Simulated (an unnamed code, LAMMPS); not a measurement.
# Li+ TFSI- in tetrahydrofuran and diglyme at 350 K (88 atoms): cheaper and dearer calculations compared

One fixed geometry of Li+ TFSI- in tetrahydrofuran and diglyme at 350 K (88 atoms) is solved on a ladder of settings. A setting counts as converged where the r.m.s. difference of forces stays under 1 % of the r.m.s. force.

Main program and level: unnamed code; Kohn-Sham DFT, PBE+D3(BJ), PAW (set soft_2), plane waves.

## Step 1: Starting point

The cell holds 88 atoms: 22 C, 12 O, 44 H, 1 N, 2 S, 6 F and 1 Li. Its edges and angles: a = 9.985 Å, b = 9.985 Å, c = 9.985 Å, α = 90.0°, β = 90.0°, γ = 90.0°. 2 tetrahydrofuran, 2 diglyme, 1 Li+, 1 TFSI- placed at random, at 1.17 g/cm³; overlaps pushed apart, then 10 ps at 550 K with Joung-Cheatham ions (J. Phys. Chem. B 112, 9020 (2008)); MMFF94 bonds, angles, torsions, charges and radii (Halgren, J. Comput. Chem. 17, 490 (1996)) in harmonic and 12-6 forms; charges of ions scaled by 0.8. Snapshot after 30 ps at 350 K and fixed volume.

Before any run, some limits are plain. The network of contacts between molecules at the start is that of the classical potential that made the cell, and needn't be the one that DFT or experiment would give. The density was typed from a rule of thumb and may lie off the real one at this temperature. Only the Γ point is sampled in the main run, in a cell whose shortest periodic width is 10 Å.

## Step 2: How the cell was made

A classical potential supplies the starting structure, since it reaches far longer times than DFT.

This step: classical MD, Joung-Cheatham ions (J. Phys. Chem. B 112, 9020 (2008)); MMFF94 bonds, angles, torsions, charges and radii (Halgren, J. Comput. Chem. 17, 490 (1996)) in harmonic and 12-6 forms; charges of ions scaled by 0.8 (LAMMPS 22 Jul 2025 - Update 4).

in.lmp reads:

```
# Li+ TFSI- in tetrahydrofuran and diglyme
units real
atom_style full
boundary p p p
bond_style harmonic
angle_style harmonic
dihedral_style opls
improper_style harmonic
special_bonds lj 0 0 0.5 coul 0 0 0.75
read_data data.lmp
neigh_modify delay 0 every 1 check yes one 4000
comm_modify cutoff 12.0
timestep 0.5
thermo_style custom step time temp pe press density
thermo_modify norm yes
# push overlapping molecules apart
pair_style soft 2.6
pair_coeff * * 0.0
variable a equal ramp(1,60)
fix ad all adapt 1 pair soft a * * v_a
velocity all create 550 84142 mom yes dist gaussian
fix lim all nve/limit 0.03
fix lan all langevin 550 550 50 84143 zero yes
thermo 1000
run 3000 post no
unfix ad
pair_style lj/cut/coul/long 9.0
pair_modify mix arithmetic tail yes
pair_coeff 1 1 0.0678 3.3680   # C
pair_coeff 2 2 0.0763 3.0430   # O
pair_coeff 3 3 0.0216 2.5400   # H
pair_coeff 4 4 0.0721 3.5530   # N
pair_coeff 5 5 0.2681 3.4180   # S
pair_coeff 6 6 0.0763 3.0960   # O
# [... 20 lines left out ...]
compute msd all msd com yes
thermo 7500
fix md all nvt temp 350 350 100
run 30000 post no
print "== T350: mean square displacement over the hold $(c_msd[4]:%.2f) A^2"
unfix md
uncompute msd
write_dump all custom T350.dump id type xs ys zs modify sort id
```

Started as:

```bash
lmp -in in.lmp -log none -nocite
```

Numbers of over 12 decimals in the logs are rounded to 6 here.

What it wrote:

```text
LAMMPS (22 Jul 2025 - Update 4)
Reading data file ...
  orthogonal box = (0 0 0) to (9.98506 9.98506 9.98506)
  88 atoms
  orthogonal box = (0 0 0) to (9.98506 9.98506 9.98506)
  84 bonds
  153 angles
  162 dihedrals
WARNING: Bond/angle/dihedral extent > half of periodic box length
   Step          Time           Temp          PotEng         Press         Density
         0   0              550            0.70056329    -6898.0937      1.1670011
      1000   500            560.64845      2.2342129      25146.844      1.1670011
      2000   1000           526.03186      2.2515327      5522.0816      1.1670011
      3000   1500           458.00009      2.4718192      24570.536      1.1670011
WARNING: Bond/angle/dihedral extent > half of periodic box length
PPPM initialization ...
  G vector (1/distance) = 0.27990388
  grid = 5 5 5
[... 31 lines left out ...]
WARNING: Bond/angle/dihedral extent > half of periodic box length
   Step          Time           Temp          PotEng         Press         Density
[... 4 lines left out ...]
WARNING: Bond/angle/dihedral extent > half of periodic box length
WARNING: Bond/angle/dihedral extent > half of periodic box length
   Step          Time           Temp          PotEng         Press         Density
[... 2 lines left out ...]
     30000   29000          350.7857       1.4137687      1123.9579      1.1670011
     37500   36500          348.98592      1.4463848      9258.5337      1.1670011
     45000   44000          366.90293      1.3892817     -1.9688216      1.1670011
     47000   46000          333.64981      1.3984351     -3303.5555      1.1670011
WARNING: Bond/angle/dihedral extent > half of periodic box length
== T350: mean square displacement over the hold 4.34 A^2
```

The input also reads data.lmp (atoms, bonds and types; not printed here).

## Step 3: Plane-wave single point

The first run fixes the reference, at a cutoff of 420 eV.

input.yaml reads:

```yaml
crystal:
  lattice:
    - [9.98506, 0.0, 0.0]
    - [0.0, 9.98506, 0.0]
    - [0.0, 0.0, 9.98506]
  atoms:
    - { symbol: C, position: [0.60728, 0.46803, 0.26681] }
    - { symbol: O, position: [0.68582, 0.36068, 0.33685] }
    - { symbol: C, position: [0.79259, 0.3227, 0.25105] }
    - { symbol: C, position: [0.88308, 0.2351, 0.3312] }
    - { symbol: O, position: [0.81172, 0.1267, 0.39023] }
    - { symbol: C, position: [0.8968, 0.01444, 0.41477] }
    - { symbol: C, position: [0.84553, 0.92463, 0.53199] }
    - { symbol: O, position: [0.9488, 0.83614, 0.57418] }
    - { symbol: C, position: [0.96079, 0.71697, 0.50897] }
    - { symbol: H, position: [0.56051, 0.44001, 0.17985] }
    - { symbol: H, position: [0.67353, 0.55128, 0.25325] }
    - { symbol: H, position: [0.52759, 0.49355, 0.34042] }
    - { symbol: H, position: [0.84517, 0.41826, 0.2164] }
    - { symbol: H, position: [0.74478, 0.26722, 0.16638] }
    - { symbol: H, position: [0.95055, 0.18701, 0.25195] }
    - { symbol: H, position: [0.93843, 0.2875, 0.40707] }
    - { symbol: H, position: [0.00545, 0.02979, 0.43996] }
    - { symbol: H, position: [0.88944, 0.96246, 0.31756] }
    - { symbol: H, position: [0.81887, 0.98306, 0.61956] }
    - { symbol: H, position: [0.7573, 0.86398, 0.50408] }
    - { symbol: H, position: [0.87859, 0.65384, 0.53408] }
    - { symbol: H, position: [0.96067, 0.72994, 0.39848] }
    - { symbol: H, position: [0.05165, 0.66872, 0.53753] }
    - { symbol: C, position: [0.6368, 0.46452, 0.61955] }
    - { symbol: O, position: [0.7145, 0.34652, 0.61806] }
    - { symbol: C, position: [0.83561, 0.37649, 0.69196] }
    - { symbol: C, position: [0.89232, 0.24068, 0.72728] }
    - { symbol: O, position: [0.99326, 0.25371, 0.83053] }
    - { symbol: C, position: [0.11714, 0.29621, 0.78159] }
    - { symbol: C, position: [0.22923, 0.26137, 0.88064] }
    - { symbol: O, position: [0.34779, 0.32128, 0.82427] }
    - { symbol: C, position: [0.45887, 0.2555, 0.89079] }
    - { symbol: H, position: [0.53562, 0.44663, 0.56791] }
    - { symbol: H, position: [0.68262, 0.5413, 0.55574] }
    - { symbol: H, position: [0.62213, 0.49157, 0.72043] }
    - { symbol: H, position: [0.908, 0.43206, 0.63998] }
    - { symbol: H, position: [0.8121, 0.42149, 0.79244] }
    - { symbol: H, position: [0.92776, 0.17974, 0.64442] }
    - { symbol: H, position: [0.8128, 0.18121, 0.76881] }
    - { symbol: H, position: [0.10855, 0.39986, 0.7404] }
    - { symbol: H, position: [0.14176, 0.24102, 0.6905] }
    - { symbol: H, position: [0.19978, 0.28407, 0.9802] }
    - { symbol: H, position: [0.23671, 0.14751, 0.88501] }
    - { symbol: H, position: [0.55974, 0.30396, 0.87448] }
    - { symbol: H, position: [0.45365, 0.15396, 0.86406] }
    - { symbol: H, position: [0.43518, 0.25075, 0.99623] }
    - { symbol: "N", position: [0.29621, 0.04923, 0.5172] }
    - { symbol: S, position: [0.3103, 0.15016, 0.39996] }
    - { symbol: O, position: [0.44285, 0.21321, 0.38505] }
    - { symbol: O, position: [0.19551, 0.23845, 0.38528] }
    - { symbol: C, position: [0.30882, 0.03673, 0.25567] }
    - { symbol: F, position: [0.4381, 0.01116, 0.20536] }
    - { symbol: F, position: [0.25122, 0.91294, 0.27552] }
    - { symbol: F, position: [0.2402, 0.08985, 0.15104] }
    - { symbol: S, position: [0.43663, 0.99395, 0.54485] }
    - { symbol: O, position: [0.47175, 0.9085, 0.43449] }
    - { symbol: O, position: [0.54156, 0.08198, 0.59335] }
    - { symbol: C, position: [0.37866, 0.88107, 0.68315] }
    - { symbol: F, position: [0.47629, 0.82081, 0.75326] }
    - { symbol: F, position: [0.29628, 0.78294, 0.63233] }
    - { symbol: F, position: [0.3021, 0.94967, 0.77247] }
    - { symbol: C, position: [0.79663, 0.79875, 0.99185] }
    - { symbol: C, position: [0.67884, 0.83025, 0.08888] }
    - { symbol: C, position: [0.69316, 0.97234, 0.12475] }
    - { symbol: O, position: [0.82912, 0.01046, 0.08188] }
    - { symbol: C, position: [0.90313, 0.89939, 0.03058] }
    - { symbol: H, position: [0.76452, 0.80778, 0.8889] }
    - { symbol: H, position: [0.83382, 0.69771, 0.99369] }
    - { symbol: H, position: [0.69402, 0.77594, 0.18432] }
    - { symbol: H, position: [0.57651, 0.82093, 0.04325] }
    - { symbol: H, position: [0.62787, 0.02019, 0.05902] }
    - { symbol: H, position: [0.66993, 0.99546, 0.23014] }
    - { symbol: H, position: [0.96004, 0.85817, 0.1145] }
    - { symbol: H, position: [0.96393, 0.936, 0.93871] }
    - { symbol: C, position: [0.32094, 0.62192, 0.13774] }
    - { symbol: C, position: [0.29013, 0.69747, 0.00921] }
    - { symbol: C, position: [0.14223, 0.65582, 0.98702] }
    - { symbol: O, position: [0.09066, 0.62317, 0.12331] }
    - { symbol: C, position: [0.19863, 0.6257, 0.21633] }
    - { symbol: H, position: [0.41573, 0.6549, 0.19137] }
    - { symbol: H, position: [0.33453, 0.51613, 0.1076] }
    - { symbol: H, position: [0.3507, 0.67718, 0.9242] }
    - { symbol: H, position: [0.28894, 0.80576, 0.00964] }
    - { symbol: H, position: [0.08152, 0.73182, 0.94076] }
    - { symbol: H, position: [0.14099, 0.5654, 0.92876] }
    - { symbol: H, position: [0.19648, 0.53628, 0.2833] }
    - { symbol: H, position: [0.18232, 0.71126, 0.28285] }
    - { symbol: Li, position: [0.6214, 0.23796, 0.47939] }
kpoints:
  mp_grid: { grid: [1, 1, 1] }
hamiltonian:
  xc: pbe
  dispersion: d3bj
scf:
  occupations: { method: fixed }
output:
  forces: true
  stress: true
  populations: true
  dos:
    method: { smearing: { sigma: 0.08 } }
    de: 0.1
    projected: { site_lists: { C: [C], F: [F], H: [H], Li: [Li], "N": ["N"] } }
  eigenvalues: true
  write_density: true
  write_potential: true
  volumetric_format: npy
  elf: true
```

Started as:

```bash
dft run input.yaml --threads 4 --pin off --max-ram 8192MiB --backend cpu --events-out ev --progress --plain --runs-dir out
```

What it wrote:

```text
Engine: dft, aarch64-unknown-linux-gnu
Pseudopotentials: kind: paw
Pseudopotential: C, paw, valence charge 4, recommended cutoff 420 eV (normal), C.paw
Pseudopotential: O, paw, valence charge 6, recommended cutoff 420 eV (normal), O.paw
Pseudopotential: H, paw, valence charge 1, recommended cutoff 420 eV (normal), H.paw
Pseudopotential: N, paw, valence charge 5, recommended cutoff 420 eV (normal), N.paw
Pseudopotential: S, paw, valence charge 6, recommended cutoff 420 eV (normal), S.paw
Pseudopotential: F, paw, valence charge 7, recommended cutoff 420 eV (normal), F.paw
Pseudopotential: Li, paw, valence charge 3, recommended cutoff 420 eV (normal), Li.paw
[... 5 lines on functional and potentials left out ...]
Crystal: 88 atoms, lattice volume = 995.525 Å³
Basis set: ecut = 420 eV, 19549 PW (Γ), exchange–correlation on 144×144×144 points (8 copies of the dense FFT grid, shifted against one another)
Bands: 221, of which v1, the nominal top of the filled ones, is band 133 counted from 1 (132 counted from 0)
Symmetry: 1 space group operations
Space group: P1 (ITA 1), of the structure as read, at distance tolerance 1.0e-4 Å
k-points: 1
[... 15 lines on functional and potentials left out ...]
Initial density: superposition of atomic densities (neutral atoms: chi_scale 0, normalization atom), corrected by the library's trained network
Initial wavefunctions: pseudopotential atomic-orbital guess
Functional: x = pbe(κ = 0.804, μ = 0.219515), c = pbe(β = 0.066725)
SCF iter   1: F=—  HF=-20266.592279 eV  |F-HF|=—  |Δ(HF+E_count)|=         —  Δρ=6.35e-3  dr2=7.38e-1  ethr=1.77e-3  ⟨swp⟩=5.0  Hψ=857  notcnv=0  defer=86
preconditioner: auto → Resta (q_TF=auto, 2.190 Å⁻¹)  ε∞=2.4  [insulator: Δε(μ)=4.776 eV  Ē_g=15.815 eV  n_scr=178 (ndim 8)  ℏωp=18.6 eV  f_vac=0.303  ε∞_Penn≈2.4]
SCF iter   2: F=—  HF=-20266.381677 eV  |F-HF|=—  |Δ(HF+E_count)|=   2.11e-1  Δρ=3.45e-3  dr2=1.78e-1  ethr=2.78e-4  ⟨swp⟩=2.0  Hψ=279  notcnv=0  defer=86
SCF iter   3: F=—  HF=-20266.341957 eV  |F-HF|=—  |Δ(HF+E_count)|=   3.97e-2  Δρ=1.87e-3  dr2=5.51e-2  ethr=6.69e-5  ⟨swp⟩=3.0  Hψ=259  notcnv=0  defer=86
SCF iter   4: F=—  HF=-20266.326699 eV  |F-HF|=—  |Δ(HF+E_count)|=   1.53e-2  Δρ=6.71e-4  dr2=6.46e-3  ethr=2.07e-5  ⟨swp⟩=2.0  Hψ=371  notcnv=0  defer=86
SCF iter   5: F=—  HF=-20266.325553 eV  |F-HF|=—  |Δ(HF+E_count)|=   1.15e-3  Δρ=4.29e-4  dr2=1.79e-3  ethr=2.43e-6  ⟨swp⟩=3.0  Hψ=267  notcnv=0  defer=86
SCF iter   6: F=—  HF=-20266.325255 eV  |F-HF|=—  |Δ(HF+E_count)|=   2.99e-4  Δρ=1.56e-4  dr2=2.25e-4  ethr=6.71e-7  ⟨swp⟩=3.0  Hψ=267  notcnv=0  defer=86
SCF iter   7: F=—  HF=-20266.325253 eV  |F-HF|=—  |Δ(HF+E_count)|=   1.76e-6  Δρ=4.02e-5  dr2=1.79e-5  ethr=8.47e-8  ⟨swp⟩=2.0  Hψ=265  notcnv=0  defer=86
SCF iter   8: F=—  HF=-20266.326117 eV  |F-HF|=—  |Δ(HF+E_count)|=   8.64e-4  Δρ=2.47e-5  dr2=5.11e-6  ethr=6.71e-9  ⟨swp⟩=2.0  Hψ=346  notcnv=0  defer=85
SCF iter   9: F=—  HF=-20266.326117 eV  |F-HF|=—  |Δ(HF+E_count)|=   2.25e-7  Δρ=7.96e-6  dr2=5.94e-7  ethr=1.92e-9  ⟨swp⟩=3.0  Hψ=265  notcnv=0  defer=85
SCF iter  10: F=-20266.326117 eV  HF=-20266.326117 eV  |F-HF|=8.93e-9  |Δ(HF+E_count)|=   3.16e-8  Δρ=2.69e-6  dr2=6.78e-8  ethr=3.76e-11  ⟨swp⟩=23.0  Hψ=2157  notcnv=0
SCF 1 converged in 10 iterations: F = -20266.326117 eV  dr2 = 6.78e-8
  greatest PAW one-centre occupation: 1.000 electrons in one spin orbital (limit 2), on the Li atom at site 87 (counted from 0), in its partial waves of l = 0
WARN: The input density's exchange-correlation potential varies sharply where the density is thin. Do not read a vacuum level from v_tot or v_xc, or from such a field of the output density. On a cell that repeats whose density bears no net charge and no dipole along the vacuum's axis use v_es (v_loc + v_h of the components); [...]
SCF converged after 10 iterations
Free energy (F): -20266.326117 eV
Harris-Foulkes:  -20266.326117 eV  (|F-HF|=8.93e-9)
Internal energy: -20266.326117 eV  (E = F + TS)
E sigma→0 (E₀):  -20266.326117 eV
Fermi energy:    -0.184665 eV
--- Per-component energies (eV) ---
  E_band       = -2409.149276
  E_kinetic    = 6355.455319
  E_local      = -25678.897675  (includes V_loc(G=0)·N_el)
  E_nonlocal   = 1751.999232
  E_hartree    = 10019.162983
  E_xc         = -3080.752030
  E_vxc        = -3825.891702  (∫ρ·V_xc dr)
  E_paw        = -6661.353935  (= ΣΔE_a)
  E_vpaw       = -1050.120363  (= ΣTr[D̂ρ^β])
  E_aug_tail   = -0.019571  (compensation charges beyond the density's cutoff)
  E_ewald      = -2967.685197
  E_disp       = -4.235243  (pairwise vdW)
  E_smearing   = -0.000000  (= −TS)
  E_closure    = -0.000000  (closes the sum)
  Σ components = -20266.326117   (vs F -20266.326117, Δ=0.00e0)
--- Forces (eV/Å), atoms counted from 1 ---
  atom   1  C      0.60773870    -0.51686576     4.44654821
  atom   2  O     -1.39558485     1.76000073    -1.04769422
  atom   3  C     -0.41098869     0.46731184    -0.24290309
  atom   4  C      0.98775852    -1.54389358    -2.22044750
  atom   5  O     -0.36774229     0.61101138     1.18059742
  atom   6  C     -0.19650343    -1.27197095    -0.00771895
  atom   7  C     -0.01809306    -0.48727965    -0.80094176
  atom   8  O      0.50383411     1.97390383     1.37791082
  atom   9  C     -0.33802949    -0.05126557    -1.88741678
  atom  10  H     -0.90824511    -1.23665696    -2.46218801
  atom  11  H      0.46963694     0.75293437    -0.23955303
  atom  12  H      0.35882686     0.08408546    -0.42871190
  atom  13  H     -0.19395709    -1.16144723     0.10314763
  atom  14  H      0.68530637     0.23141647     0.05910113
[...]
atom  87  H      0.36746647     0.23496589    -0.01580017
  atom  88  Li     0.24879953    -0.42229123    -0.17171033
  max |Σ_I F_I| component: 8.22e-5 eV/Å
--- Stress (GPa, compression-positive) ---
        0.544681      -0.859145       0.182663
       -0.859146       2.794101       0.977842
        0.182663       0.977842       1.220828
  P = ⅓ Tr σ = 1.5199 GPa (15.199 kbar)
--- Band table (eV) ---
  k-point 0: bands = ["-44.5463", "-28.4019", "-27.7992", "-26.2789", [... 205 levels ...], "10.2024", "10.2979", "10.3708", "10.4752", "10.5241", "10.5479", "10.7073", "10.7201", "10.8186", "10.8495", "10.9154", "10.9394"]
--- Löwdin populations: 88 sites ---
  site symbol       q [e]
     0      C      4.2504
     1      O      6.3840
     2      C      4.0383
[...]
87     Li      2.2515
  spilling = 0.014356 (of n_electrons = 266.000000)
```

Elapsed: 9.4 s, on 4 threads of Arm Neoverse V2, shared host; peak memory 1.1 GiB.

The program notes that the exchange-correlation potential is rough where the density is thin.

The run gave:

```yaml
free_energy: -20266.3261 eV
free_energy_per_atom: -230.2992 eV/atom
scf_cycles: 10
pressure: 1.52 GPa
r_m_s_force_component: 0.9527 eV/Å
longest_force: 4.518 eV/Å
fermi_energy: -0.1847 eV
spacing_of_highest_filled_and_lowest_empty_level: 4.075 eV
spilling_of_the_projection: 0.01436
```

The r.m.s. force component of 0.95 eV/Å and the pressure of 1.5 GPa set the scale for the differences below.

## Step 4: RPW86 exchange with PBE correlation+rVV10

The model changes to rPW86 exchange with PBE correlation+rVV10: the semilocal functional is swapped along with the treatment of dispersion, so the differences belong to both.

This step: Kohn-Sham DFT, rPW86 exchange with PBE correlation+rVV10, PAW (set soft_2), plane waves (unnamed code).

Edit input.yaml of step 3 so:

```diff
@@ -10,4 +10,4 @@
 hamiltonian:
-  xc: pbe
-  dispersion: d3bj
+  xc: { exchange: rpw86, correlation: pbe }
+  dispersion: rvv10
 scf:
@@ -23,5 +23 @@
   eigenvalues: true
-  write_density: true
-  write_potential: true
-  volumetric_format: npy
-  elf: true
```

What it wrote:

```text
[...]
Crystal: 88 atoms, lattice volume = 995.525 Å³
Basis set: ecut = 420 eV, 19549 PW (Γ), exchange–correlation on 150×150×150 points (8 copies of the dense FFT grid, shifted against one another)
Bands: 221, of which v1, the nominal top of the filled ones, is band 133 counted from 1 (132 counted from 0)
Symmetry: 1 space group operations
[...]
k-points: 1
[... 8 lines on functional and potentials left out ...]
rVV10 density: all electrons in the spheres
[...]
SCF iter   1: F=—  HF=-20460.600670 eV  |F-HF|=—  |Δ(HF+E_count)|=         —  Δρ=9.66e-3  dr2=1.02e0  ethr=1.77e-3  ⟨swp⟩=5.0  Hψ=866  notcnv=0  defer=82
[...]
SCF iter  10: F=—  HF=-20460.226216 eV  |F-HF|=—  |Δ(HF+E_count)|=   9.68e-7  Δρ=4.54e-6  dr2=1.96e-7  ethr=3.76e-11  ⟨swp⟩=19.0  Hψ=1544  notcnv=0
SCF iter  11: F=-20460.226216 eV  HF=-20460.226216 eV  |F-HF|=6.25e-8  |Δ(HF+E_count)|=   1.60e-7  Δρ=1.37e-6  dr2=2.17e-8  ethr=3.76e-11  ⟨swp⟩=5.0  Hψ=813  notcnv=0
SCF 1 converged in 11 iterations: F = -20460.226216 eV  dr2 = 2.17e-8
[...]
SCF converged after 11 iterations
Free energy (F): -20460.226216 eV
[...]
Internal energy: -20460.226216 eV  (E = F + TS)
E sigma→0 (E₀):  -20460.226216 eV
Fermi energy:    -0.307072 eV
[...]
Σ components = -20460.226216   (vs F -20460.226216, Δ=0.00e0)
--- Forces (eV/Å), atoms counted from 1 ---
  atom   1  C      0.37852188    -0.26638582     4.29943629
  atom   2  O     -1.46181789     1.62514265    -0.74189699
  atom   3  C     -0.23278345     0.43522917    -0.44713593
  atom   4  C      1.19231162    -1.34714743    -2.31186048
[...]
atom  88  Li     0.25137827    -0.41165950    -0.16549712
  max |Σ_I F_I| component: 2.22e-4 eV/Å
--- Stress (GPa, compression-positive) ---
        1.523832      -1.020586       0.281544
       -1.020586       3.444628       0.869340
        0.281543       0.869342       1.678764
  P = ⅓ Tr σ = 2.2157 GPa (22.157 kbar)
--- Band table (eV) ---
[...]
--- Löwdin populations: 88 sites ---
  site symbol       q [e]
     0      C      4.2349
     1      O      6.3853
     2      C      4.0245
[...]
87     Li      2.2603
  spilling = 0.014334 (of n_electrons = 266.000000)
```

The job ended after 17 s (4 threads; peak memory 1.4 GiB).

Keys that differ from the reference: hamiltonian.dispersion = "rvv10", hamiltonian.xc removed, hamiltonian.xc.correlation = "pbe" and hamiltonian.xc.exchange = "rpw86".

Forces differ from the reference by 136 meV/Å r.m.s., 14 % of their size; the pressure by +0.70 GPa and the gap by -0.16 eV. It took 17 s and 11 cycles; the reference's time can't be set against it, since the two runs asked for unlike analyses.

(Continued in part 2 of 4.)

[Logs are printed without paths, hosts, clocks, repeated set-up lines and the standing remarks that a program may print on its own settings, such as how far it seeks lower states.]

[Hosts, paths, dates, database ids (printed as entryN), source tags and the programs' standing remarks are cut or masked in the printed files.]

[The MMFF94 radii named for the starting cell were scaled by 0.96; in molecules described by MMFF94, hydrogen bound to N, O or S took a small fixed 12-6 site in their place.]
